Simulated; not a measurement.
## Cs2S (Pnma): the host for defect calculations

Aim: the runs on the perfect crystal Cs2S (Pnma) that a defect calculation needs first.

Calculated with an electronic-structure code; plane-wave PAW DFT, LDA; single point of the host's primitive cell on a dense mesh, in the first sound run; inputs show where later runs differ.

Report form: the programs' logs are mostly left out.

## 1. The starting structure

The structure is orthorhombic, space group Pnma (No. 62). Conventional cell: a = 8.243 Å, b = 5.186 Å, c = 10.108 Å, α = 90.00°, β = 90.00°, γ = 90.00°. Nearest to Cs lie 5 S at 3.39 to 3.86 Å and 2 Cs at 3.87 Å. Cs has 4 S at 3.28 to 3.36 Å nearest. Nearest to S lie 9 Cs at 3.28 to 3.86 Å. Farther neighbours and most contacts between anions are not listed.

## 2. Primitive cell on a dense mesh

A dense mesh gives the host's converged energy, against which the supercell's sampling is tested.

The input, dense/input.yaml:

```yaml
crystal:
  lattice:
    - [8.2428210144, 0.0, 0.0]
    - [0.0, 5.1862888707, 0.0]
    - [0.0, 0.0, 10.1080324961]
  atoms:
    - { symbol: Cs, position: [0.4705477449, 0.75, 0.3248253579] }
    - { symbol: Cs, position: [0.5294522551, 0.25, 0.6751746421] }
    - { symbol: Cs, position: [0.9705477449, 0.75, 0.1751746421] }
    - { symbol: Cs, position: [0.0294522551, 0.25, 0.8248253579] }
    - { symbol: Cs, position: [0.3536154441, 0.75, 0.9276789096] }
    - { symbol: Cs, position: [0.6463845559, 0.25, 0.0723210904] }
    - { symbol: Cs, position: [0.8536154441, 0.75, 0.5723210904] }
    - { symbol: Cs, position: [0.1463845559, 0.25, 0.4276789096] }
    - { symbol: S, position: [0.2578892914, 0.75, 0.6123920437] }
    - { symbol: S, position: [0.7421107086, 0.25, 0.3876079563] }
    - { symbol: S, position: [0.7578892914, 0.75, 0.8876079563] }
    - { symbol: S, position: [0.2421107086, 0.25, 0.1123920437] }
basis:
  ecutwfc: 520
  xc_grid: 2
hamiltonian:
  xc: lda
kpoints:
  mp_grid: { grid: [4, 6, 3] }
scf:
  occupations: { method: fermi_dirac, width: 0.01 }
  max_iter: 80
```

Run with:

```bash
> dft run input.yaml --threads 4 --pin off --max-ram 7536MiB --backend cpu --events-out ev --progress --plain --runs-dir out
```

Run time: 5.2 s. Hardware: 4 threads of Intel Xeon 6975P-C (Granite Rapids), shared host; peak memory 1.6 GiB.

## 3. Self-consistent run

This step: plane-wave PAW DFT, LDA; single point of the defect-free supercell, a test of its k-points.

System of this step: Cs2S (Pnma). The cell holds 48 atoms: 32 Cs and 16 S. Cell: a = 14.036 Å, b = 14.036 Å, c = 14.036 Å, α = 108.1°, β = 136.6°, γ = 87.9°.

The input, pristine.sampling/input.yaml:

```yaml
crystal:
  lattice:
    - [-8.2428210144, 5.1862888707, 10.1080324961]
    - [8.2428210144, -5.1862888707, 10.1080324961]
    - [8.2428210144, 5.1862888707, -10.1080324961]
  atoms:
    - { symbol: Cs, position: [0.037412679, 0.3976865514, 0.1102738724] }
    - { symbol: Cs, position: [0.037412679, 0.8976865514, 0.6102738724] }
    - { symbol: Cs, position: [0.537412679, 0.3976865514, 0.6102738724] }
    - { symbol: Cs, position: [0.537412679, 0.8976865514, 0.1102738724] }
    - { symbol: Cs, position: [0.462587321, 0.1023134486, 0.8897261276] }
    - { symbol: Cs, position: [0.462587321, 0.6023134486, 0.3897261276] }
    - { symbol: Cs, position: [0.962587321, 0.1023134486, 0.3897261276] }
    - { symbol: Cs, position: [0.962587321, 0.6023134486, 0.8897261276] }
[... 36 atom lines left out ...]
    - { symbol: S, position: [0.1811960219, 0.1772513762, 0.2460553543] }
    - { symbol: S, position: [0.1811960219, 0.6772513762, 0.7460553543] }
    - { symbol: S, position: [0.6811960219, 0.1772513762, 0.7460553543] }
    - { symbol: S, position: [0.6811960219, 0.6772513762, 0.2460553543] }
basis:
  ecutwfc: 520
  xc_grid: 2
hamiltonian:
  xc: lda
kpoints:
  mp_grid: { grid: [1, 1, 1] }
scf:
  occupations: { method: fermi_dirac, width: 0.01 }
  max_iter: 80
```

The job ended after 5 s (4 threads; peak memory 2 GiB).

Numbers from this step:

* energy over dense mesh: 0.003269 eV/atom

## 4. Defect free supercell relaxed from its symmetric sites

This cell, the one that will hold the defects, is built from the relaxed host. Its coarser k-points can move the atoms a little, so it is relaxed from the symmetric sites, as the reference for the test of stability.

This step: plane-wave PAW DFT, LDA; relaxation of the defect-free supercell from its symmetric sites.

pristine.symmetric/input.yaml, as its differences from pristine.sampling/input.yaml of step 3:

```diff
@@ -64 +64,12 @@
   max_iter: 80
+output:
+  forces: true
+relax:
+  f_tol: 0.01
+  max_steps: 60
+  escape_saddle: false
+checkpoint:
+  write: "../pristine.symmetric.run"
+  compress: false
+  write_wavefunctions: false
+  write_every: 100000
```

The job ended after 13 s (4 threads; peak memory 2.1 GiB; 50 s of CPU time).

The steps of the relaxation:

```tsv
step	energy less that of the first step (eV)	largest force component (eV/Å)
1	0.0000	0.0294
2	-0.0069	0.0121
3	-0.0085	0.0035
```

Forces are held to the 32 operations that the run works with; a distortion that breaks them can't arise in this run.

The atoms that moved most (Å):

```tsv
atom	dx	dy	dz	length
Cs12	0.008	0.000	-0.016	0.018
Cs15	-0.008	0.000	0.016	0.018
Cs10	0.008	0.000	-0.016	0.018
Cs9	0.008	0.000	-0.016	0.018
Cs14	-0.008	0.000	0.016	0.018
Cs13	-0.008	0.000	0.016	0.018
Cs11	0.008	0.000	-0.016	0.018
Cs16	-0.008	0.000	0.016	0.018
```

## 5. Defect free supercell relaxed from displaced atoms

This step: plane-wave PAW DFT, LDA; relaxation of the defect-free supercell from random displacements, a test of the host's stability.

pristine.rattled/input.yaml, as its differences from pristine.symmetric/input.yaml of step 4:

```diff
@@ -68,6 +68,6 @@
   f_tol: 0.01
-  max_steps: 60
-  escape_saddle: false
+  max_steps: 120
+  random_displacement: { amplitude: 0.08, seed: 57 }
 checkpoint:
-  write: "../pristine.symmetric.run"
+  write: "../pristine.rattled.run"
   compress: false
```

Run time: 17 s. Hardware: 4 threads; peak memory 2.1 GiB.

Step by step:

```tsv
step	energy less that of the first step (eV)	largest force component (eV/Å)
1	0.0000	0.3374
2	-0.3079	0.0950
3	-0.3492	0.0063
4	-0.3492	0.0063
```

The atoms that moved most (Å, from the sites as typed, ahead of the random displacement, the mean shift of all atoms taken out):

```tsv
atom	dx	dy	dz	length
Cs1	0.011	-0.006	0.026	0.029
Cs29	-0.021	-0.002	-0.011	0.024
Cs12	0.014	0.003	-0.019	0.024
Cs26	0.021	-0.002	0.009	0.023
Cs13	-0.013	0.004	0.018	0.023
Cs18	0.019	-0.003	-0.011	0.022
Cs4	0.009	0.010	0.017	0.022
Cs11	0.012	-0.002	-0.019	0.022
```

The relaxation ends 7.3 meV an atom lower than the displaced start, with a largest force component of 0.0063 eV/Å.

## 6. Results

```json
{
 "supercell relaxed in its symmetry less the displaced and relaxed one": "0.000 eV",
 "energy an atom at the zone centre alone less that on the dense mesh": "0.003 eV"
}
```

Step 4: First to last step the energy falls by 0.008 eV; the largest move, 0.018 Å, is that of Cs12 and 15 other atoms alike. Step 5: The energy fell by 0.349 eV from the randomly displaced start; against the sites as typed, Cs1 ends farthest off, by 0.03 Å, once the mean shift is taken out. The displaced cell ends within 0.01 eV of the symmetric one relaxed in its symmetry, so no lower structure shows in this supercell. All at zero temperature.

[Logs are printed without paths, hosts, clocks, repeated set-up lines and the standing remarks that a program may print on its own settings, such as how far it seeks lower states.]

[Hosts, paths, dates, database ids (printed as entryN), source tags and the programs' standing remarks are cut or masked in the printed files.]

[Runs of the host that timed out are not shown.]

[For some hosts the program warned that the k-mesh of the response run may be too coarse for force constants and the static dielectric constant; such warnings are not always shown.]

[The program warned that the k-mesh of a response run behind this text may be too coarse: force constants, and the static dielectric constant and all else formed from them, are not shown converged.]
